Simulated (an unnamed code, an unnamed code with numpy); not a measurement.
# SrCl2: doping and the phonons, part 2 of 2

Aim: how do added electrons or holes change the phonons of SrCl2? The cell was relaxed beforehand at this level; its volume lies 7.4 % under that of the starting entry.

unnamed code; DFT LDA, scalar-relativistic, plane waves, PAW.

So far. Step 2 (Tighter thresholds): Little changed from the start: no atom moved by 0.005 Å and no cell edge by 0.1 %. The relaxed cell has a = 6.800 Å (conventional setting).

## 8. Phonons, charge -0.03 e/cell

input.yaml reads:

```yaml
crystal:
  lattice:
    - [0.0, 3.4001734454, 3.4001734454]
    - [3.4001734454, 0.0, 3.4001734454]
    - [3.4001734454, 3.4001734454, 0.0]
  atoms:
    - { symbol: Sr, position: [0.0, 0.0, 0.0] }
    - { symbol: Cl, position: [0.25, 0.25, 0.25] }
    - { symbol: Cl, position: [0.75, 0.75, 0.75] }
total_charge: -0.03
kpoints:
  mp_grid: { grid: [10, 10, 10] }
hamiltonian:
  xc: lda
scf:
  occupations: { method: fermi_dirac, width: 0.05 }
  n_extra_bands: 9
output:
  eigenvalues: true
phonons:
  method: dfpt
```

The run is started by

```console
$ dft run input.yaml --threads 4 --pin off --max-ram 8192MiB --backend cpu --events-out ev --progress --plain --runs-dir out
```

Numbers of over 12 decimals in the logs are rounded to 6 here.

Output:

```text
[...]
Crystal: 3 atoms, lattice volume = 78.620 Å³
Basis set: ecut = 420 eV, 1471 PW (Γ), exchange–correlation on 72×72×72 points (8 copies of the dense FFT grid, shifted against one another)
Bands: 22, of which v1, the nominal top of the filled ones, is band 12 counted from 1 (11 counted from 0)
Symmetry: 48 space group operations
k-points: 102 of 1000 (irreducible under 8 space group operations, time reversal used)
[...]
k-point 2: bands = [... 8 lower, 1.4606, 2.7410, 2.9885, 2.9885, 9.6266, 9.7368, 9.7368, 11.3359, ... 6 higher]
  k-point 101: bands = [... 8 lower, 1.9932, 2.4870, 3.2235, 3.5062, 9.3972, 10.5795, 10.7329, 10.9262, ... 6 higher]
[...]
ASR residual: 5.973e-5 → 0.000e0 eV/Å²; symmetrization residual: 2.613e-6 eV/Å²
  ASR residual per site (eV/Å²): 5.97e-5 3.23e-5 3.23e-5
  Γ frequencies (cm⁻¹): 0.00 0.00 0.00 155.76 155.76 155.76 192.94 192.94 192.94
[...]
[key lines of the parts left out:]
SCF converged after 10 iterations
Free energy (F): -5539.832149 eV
Fermi energy:    8.809989 eV
```

Elapsed: 9.3 s, on 4 threads of Arm Neoverse V2, shared host; peak memory 0.74 GiB; 35 s of CPU time.

## 9. Ground state, charge 0 e/cell

Changes to input.yaml since step 8:

```diff
@@ -9,3 +9,2 @@
     - { symbol: Cl, position: [0.75, 0.75, 0.75] }
-total_charge: -0.03
 kpoints:
@@ -18,4 +17,5 @@
 output:
+  forces: true
+  stress: true
   eigenvalues: true
-phonons:
-  method: dfpt
+  populations: true
```

Output:

```text
[...]
Crystal: 3 atoms, lattice volume = 78.620 Å³
Basis set: ecut = 420 eV, 1471 PW (Γ)
Bands: 21, of which v1, the nominal top of the filled ones, is band 12 counted from 1 (11 counted from 0)
Symmetry: 48 space group operations
[...]
k-points: 47 of 1000
[...]
k-point 2: bands = [... 8 lower, 1.4709, 2.7518, 2.9989, 2.9989, 9.6479, 9.7446, 9.7446, 11.3466, ... 5 higher]
  k-point 46: bands = [... 8 lower, 2.0035, 2.4973, 3.2334, 3.5166, 9.4127, 10.5870, 10.7383, 10.9320, ... 5 higher]
--- Löwdin populations: 3 sites ---
  site symbol       q [e]
     0     Sr      8.3715
     1     Cl      7.7020
     2     Cl      7.7020
  spilling = 0.009355 (of n_electrons = 24.000000)
[key lines of the parts left out:]
SCF converged after 6 iterations
Free energy (F): -5540.094534 eV
Fermi energy:    6.203969 eV
P = ⅓ Tr σ = -0.0036 GPa (-0.036 kbar)
```

It took 1.2 s on 4 threads; peak memory 0.44 GiB.

At this level the gap is 5.10 eV on the k-mesh of the self-consistent run, which can miss the band edges.

## 10. Phonons, charge 0 e/cell

Changes to input.yaml since step 9:

```diff
@@ -17,5 +17,4 @@
 output:
-  forces: true
-  stress: true
   eigenvalues: true
-  populations: true
+phonons:
+  method: dfpt
```

Output:

```text
[...]
Crystal: 3 atoms, lattice volume = 78.620 Å³
Basis set: ecut = 420 eV, 1471 PW (Γ), exchange–correlation on 72×72×72 points (8 copies of the dense FFT grid, shifted against one another)
Bands: 21, of which v1, the nominal top of the filled ones, is band 12 counted from 1 (11 counted from 0)
Symmetry: 48 space group operations
k-points: 102 of 1000 (irreducible under 8 space group operations, time reversal used)
[...]
k-point 2: bands = [... 8 lower, 1.4709, 2.7518, 2.9989, 2.9989, 9.6479, 9.7446, 9.7446, 11.3466, ... 5 higher]
  k-point 101: bands = [... 8 lower, 2.0035, 2.4972, 3.2334, 3.5165, 9.4127, 10.5870, 10.7383, 10.9320, ... 5 higher]
[...]
ASR residual: 1.311e-4 → 0.000e0 eV/Å²; symmetrization residual: 3.995e-6 eV/Å²
  ASR residual per site (eV/Å²): 1.31e-4 4.41e-5 4.41e-5
  Γ frequencies (cm⁻¹): 0.00 0.00 0.00 155.21 155.21 155.21 191.41 191.41 191.41
[...]
[key lines of the parts left out:]
SCF converged after 7 iterations
Free energy (F): -5540.094534 eV
Fermi energy:    6.203949 eV
```

Wall time 8.5 s (4 threads); peak memory 0.72 GiB.

## 11. Ground state, charge 0.03 e/cell

Changes to input.yaml since step 10:

```diff
@@ -9,2 +9,3 @@
     - { symbol: Cl, position: [0.75, 0.75, 0.75] }
+total_charge: 0.03
 kpoints:
@@ -17,4 +18,5 @@
 output:
+  forces: true
+  stress: true
   eigenvalues: true
-phonons:
-  method: dfpt
+  populations: true
```

Output:

```text
[...]
Crystal: 3 atoms, lattice volume = 78.620 Å³
Basis set: ecut = 420 eV, 1471 PW (Γ)
Bands: 21, of which v1, the nominal top of the filled ones, is band 12 counted from 1 (11 counted from 0)
Symmetry: 48 space group operations
[...]
k-points: 47 of 1000
[...]
k-point 2: bands = [... 8 lower, 1.4581, 2.7366, 2.9826, 2.9826, 9.6559, 9.7529, 9.7529, 11.3540, ... 5 higher]
  k-point 46: bands = [... 8 lower, 1.9898, 2.4823, 3.2162, 3.4977, 9.4224, 10.5982, 10.7438, 10.9379, ... 5 higher]
--- Löwdin populations: 3 sites ---
  site symbol       q [e]
     0     Sr      8.3699
     1     Cl      7.6893
     2     Cl      7.6893
  spilling = 0.009240 (of n_electrons = 23.970000)
[key lines of the parts left out:]
SCF converged after 7 iterations
Free energy (F): -5540.204561 eV
Fermi energy:    3.601682 eV
P = ⅓ Tr σ = 0.1272 GPa (1.272 kbar)
```

Elapsed: 1.3 s, on 4 threads; peak memory 0.45 GiB.

## 12. Phonons, charge 0.03 e/cell

Changes to input.yaml since step 11:

```diff
@@ -18,5 +18,4 @@
 output:
-  forces: true
-  stress: true
   eigenvalues: true
-  populations: true
+phonons:
+  method: dfpt
```

Output:

```text
[...]
Crystal: 3 atoms, lattice volume = 78.620 Å³
Basis set: ecut = 420 eV, 1471 PW (Γ), exchange–correlation on 72×72×72 points (8 copies of the dense FFT grid, shifted against one another)
Bands: 21, of which v1, the nominal top of the filled ones, is band 12 counted from 1 (11 counted from 0)
Symmetry: 48 space group operations
k-points: 102 of 1000 (irreducible under 8 space group operations, time reversal used)
[...]
k-point 2: bands = [... 8 lower, 1.4581, 2.7365, 2.9825, 2.9825, 9.6558, 9.7528, 9.7528, 11.3539, ... 5 higher]
  k-point 101: bands = [... 8 lower, 1.9897, 2.4822, 3.2161, 3.4977, 9.4223, 10.5981, 10.7437, 10.9377, ... 5 higher]
[...]
ASR residual: 3.995e-5 → 0.000e0 eV/Å²; symmetrization residual: 4.009e-6 eV/Å²
  ASR residual per site (eV/Å²): 3.99e-5 1.51e-5 1.51e-5
  Γ frequencies (cm⁻¹): 0.00 0.00 0.00 154.64 154.64 154.64 190.45 190.45 190.45
[...]
[key lines of the parts left out:]
SCF converged after 10 iterations
Free energy (F): -5540.204562 eV
Fermi energy:    3.601624 eV
```

The job ended after 8.9 s (4 threads; peak memory 0.73 GiB; 34 s of CPU time).

## 13. Ground state, charge 0.12 e/cell

Changes to input.yaml since step 12:

```diff
@@ -9,3 +9,3 @@
     - { symbol: Cl, position: [0.75, 0.75, 0.75] }
-total_charge: 0.03
+total_charge: 0.12
 kpoints:
@@ -18,4 +18,5 @@
 output:
+  forces: true
+  stress: true
   eigenvalues: true
-phonons:
-  method: dfpt
+  populations: true
```

Output:

```text
[...]
Crystal: 3 atoms, lattice volume = 78.620 Å³
Basis set: ecut = 420 eV, 1471 PW (Γ)
Bands: 21, of which v1, the nominal top of the filled ones, is band 12 counted from 1 (11 counted from 0)
Symmetry: 48 space group operations
[...]
k-points: 47 of 1000
[...]
k-point 2: bands = [... 8 lower, 1.4197, 2.6909, 2.9335, 2.9335, 9.6796, 9.7771, 9.7771, 11.3757, ... 5 higher]
  k-point 46: bands = [... 8 lower, 1.9485, 2.4371, 3.1646, 3.4413, 9.4510, 10.6312, 10.7599, 10.9549, ... 5 higher]
--- Löwdin populations: 3 sites ---
  site symbol       q [e]
     0     Sr      8.3653
     1     Cl      7.6511
     2     Cl      7.6511
  spilling = 0.008900 (of n_electrons = 23.880000)
[key lines of the parts left out:]
SCF converged after 6 iterations
Free energy (F): -5540.520824 eV
Fermi energy:    3.443258 eV
P = ⅓ Tr σ = 0.5369 GPa (5.369 kbar)
```

Elapsed: 1.3 s, on 4 threads; peak memory 0.45 GiB.

## 14. Phonons, charge 0.12 e/cell

Changes to input.yaml since step 13:

```diff
@@ -18,5 +18,4 @@
 output:
-  forces: true
-  stress: true
   eigenvalues: true
-  populations: true
+phonons:
+  method: dfpt
```

Output:

```text
[...]
Crystal: 3 atoms, lattice volume = 78.620 Å³
Basis set: ecut = 420 eV, 1471 PW (Γ), exchange–correlation on 72×72×72 points (8 copies of the dense FFT grid, shifted against one another)
Bands: 21, of which v1, the nominal top of the filled ones, is band 12 counted from 1 (11 counted from 0)
Symmetry: 48 space group operations
k-points: 102 of 1000 (irreducible under 8 space group operations, time reversal used)
[...]
k-point 2: bands = [... 8 lower, 1.4197, 2.6909, 2.9335, 2.9335, 9.6796, 9.7771, 9.7771, 11.3757, ... 5 higher]
  k-point 101: bands = [... 8 lower, 1.9485, 2.4371, 3.1646, 3.4413, 9.4510, 10.6312, 10.7599, 10.9549, ... 5 higher]
[...]
ASR residual: 9.782e-5 → 0.000e0 eV/Å²; symmetrization residual: 4.072e-6 eV/Å²
  ASR residual per site (eV/Å²): 9.51e-5 9.78e-5 9.78e-5
  Γ frequencies (cm⁻¹): 0.00 0.00 0.00 153.12 153.12 153.12 187.46 187.46 187.46
[...]
[key lines of the parts left out:]
SCF converged after 7 iterations
Free energy (F): -5540.520824 eV
Fermi energy:    3.443262 eV
```

Wall time 8.8 s (4 threads); peak memory 0.73 GiB; 33 s of CPU time.

## 15. Self-consistent run, charge 0.3 e/cell

Changes to input.yaml since step 14:

```diff
@@ -9,3 +9,3 @@
     - { symbol: Cl, position: [0.75, 0.75, 0.75] }
-total_charge: 0.12
+total_charge: 0.3
 kpoints:
@@ -18,4 +18,5 @@
 output:
+  forces: true
+  stress: true
   eigenvalues: true
-phonons:
-  method: dfpt
+  populations: true
```

Output:

```text
[...]
Crystal: 3 atoms, lattice volume = 78.620 Å³
Basis set: ecut = 420 eV, 1471 PW (Γ)
Bands: 21, of which v1, the nominal top of the filled ones, is band 12 counted from 1 (11 counted from 0)
Symmetry: 48 space group operations
[...]
k-points: 47 of 1000
[...]
k-point 2: bands = [... 8 lower, 1.3427, 2.5993, 2.8352, 2.8352, 9.7276, 9.8253, 9.8253, 11.4189, ... 5 higher]
  k-point 46: bands = [... 8 lower, 1.8658, 2.3468, 3.0613, 3.3287, 9.5086, 10.6969, 10.7918, 10.9888, ... 5 higher]
--- Löwdin populations: 3 sites ---
  site symbol       q [e]
     0     Sr      8.3559
     1     Cl      7.5744
     2     Cl      7.5744
  spilling = 0.008238 (of n_electrons = 23.700000)
[key lines of the parts left out:]
SCF converged after 6 iterations
Free energy (F): -5541.120945 eV
Fermi energy:    3.234484 eV
P = ⅓ Tr σ = 1.3868 GPa (13.868 kbar)
```

It took 1.3 s on 4 threads; peak memory 0.45 GiB.

## 16. Phonons, charge 0.3 e/cell

Changes to input.yaml since step 15:

```diff
@@ -18,5 +18,4 @@
 output:
-  forces: true
-  stress: true
   eigenvalues: true
-  populations: true
+phonons:
+  method: dfpt
```

Output:

```text
[...]
Crystal: 3 atoms, lattice volume = 78.620 Å³
Basis set: ecut = 420 eV, 1471 PW (Γ), exchange–correlation on 72×72×72 points (8 copies of the dense FFT grid, shifted against one another)
Bands: 21, of which v1, the nominal top of the filled ones, is band 12 counted from 1 (11 counted from 0)
Symmetry: 48 space group operations
k-points: 102 of 1000 (irreducible under 8 space group operations, time reversal used)
[...]
k-point 2: bands = [... 8 lower, 1.3427, 2.5993, 2.8352, 2.8352, 9.7276, 9.8253, 9.8253, 11.4189, ... 5 higher]
  k-point 101: bands = [... 8 lower, 1.8658, 2.3468, 3.0613, 3.3287, 9.5086, 10.6969, 10.7918, 10.9888, ... 5 higher]
[...]
ASR residual: 3.264e-4 → 0.000e0 eV/Å²; symmetrization residual: 3.877e-6 eV/Å²
  ASR residual per site (eV/Å²): 3.26e-4 1.80e-5 1.80e-5
  Γ frequencies (cm⁻¹): 0.00 0.00 0.00 151.33 151.33 151.33 181.25 181.25 181.25
[...]
[key lines of the parts left out:]
SCF converged after 7 iterations
Free energy (F): -5541.120946 eV
Fermi energy:    3.234485 eV
```

Run time: 8.9 s. Hardware: 4 threads; peak memory 0.73 GiB; 34 s of CPU time.

## 17. The series

This step: DFT LDA, scalar-relativistic, plane waves, PAW (unnamed code with numpy post-processing).

At the cell of the ground state; adiabatic phonons, no LO-TO term. Series, by row:

| cell charge x on a uniform background (positive: holes) (e/cell) | carriers (cm^-3) | pressure change (GPa) | gap between the band sets (eV) | Fermi level - valence top (eV) | largest force component (eV/Å) | highest Γ mode (cm⁻¹) | lowest optical Γ mode (cm⁻¹) | lowest mode off Γ (cm⁻¹) |
| --- | --- | --- | --- | --- | --- | --- | --- | --- |
| -0.3 | 3.82e21 | -1.276 | 5.055 | 5.53 | 0 | 200.5 | 157.6 | - |
| -0.12 | 1.53e21 | -0.547 | 5.081 | 5.368 | 0 | 196.3 | 156.9 | - |
| -0.03 | 3.82e20 | -0.153 | 5.096 | 5.199 | 0 | 192.9 | 155.8 | - |
| 0 | 0 | 0 | 5.101 | - | 0 | 191.4 | 155.2 | - |
| 0.03 | 3.82e20 | 0.131 | 5.131 | -9.00e-4 | 0 | 190.4 | 154.6 | - |
| 0.12 | 1.53e21 | 0.541 | 5.22 | -0.1016 | 0 | 187.5 | 153.1 | - |
| 0.3 | 3.82e21 | 1.39 | 5.399 | -0.1955 | 0 | 181.2 | 151.3 | - |

The frequency by cell charge x on a uniform background (positive: holes):

| cell charge x on a uniform background (positive: holes) (e/cell) | highest Γ mode (cm⁻¹) | lowest optical Γ mode (cm⁻¹) |
| --- | --- | --- |
| -0.300 | 200 | 158 |
| -0.120 | 196 | 157 |
| -0.030 | 193 | 156 |
| 0.000 | 191 | 155 |
| 0.030 | 190 | 155 |
| 0.120 | 188 | 153 |
| 0.300 | 181 | 151 |

## 18. Outcome

* cell charge x on a uniform background (positive: holes) (e/cell), first and last: -0.3 and 0.3
* pressure change (GPa), first and last: -1.276 and 1.39
* gap between the band sets (eV), first and last: 5.055 and 5.399
* Fermi level - valence top (eV), first and last: 5.530 and -0.1955
* highest Γ mode (cm⁻¹), first and last: 200.5 and 181.2
* lowest optical Γ mode (cm⁻¹), first and last: 157.6 and 151.3

**Reading.** With electrons at 3.8e21 cm⁻³ the highest zone-centre frequency rises by 4.8 %. With holes at 3.8e21 cm⁻³ the highest zone-centre frequency falls by 5.3 %. The highest zone-centre frequency goes from 191 to 181 cm⁻¹ at the last point. Frequencies are ranked by size, not followed by pattern, so where modes cross a single mode can soften far more than these figures show. In the members of the series only the zone centre was solved for the phonons. The ions stay at the places of the neutral crystal. The added charge is neutralised by a uniform background, so no dopant atoms are present, and the pressure of such a cell depends on that convention. Spin–orbit coupling is left out, which can shift and split bands of the heavier elements.

[Launcher and loader lines and one remark on files are left out of these logs.]

[Logs are printed without paths, hosts, clocks, repeated set-up lines and the standing remarks that a program may print on its own settings, such as how far it seeks lower states.]

[Hosts, paths, dates, database ids (printed as entryN), source tags and the programs' standing remarks are cut or masked in the printed files.]
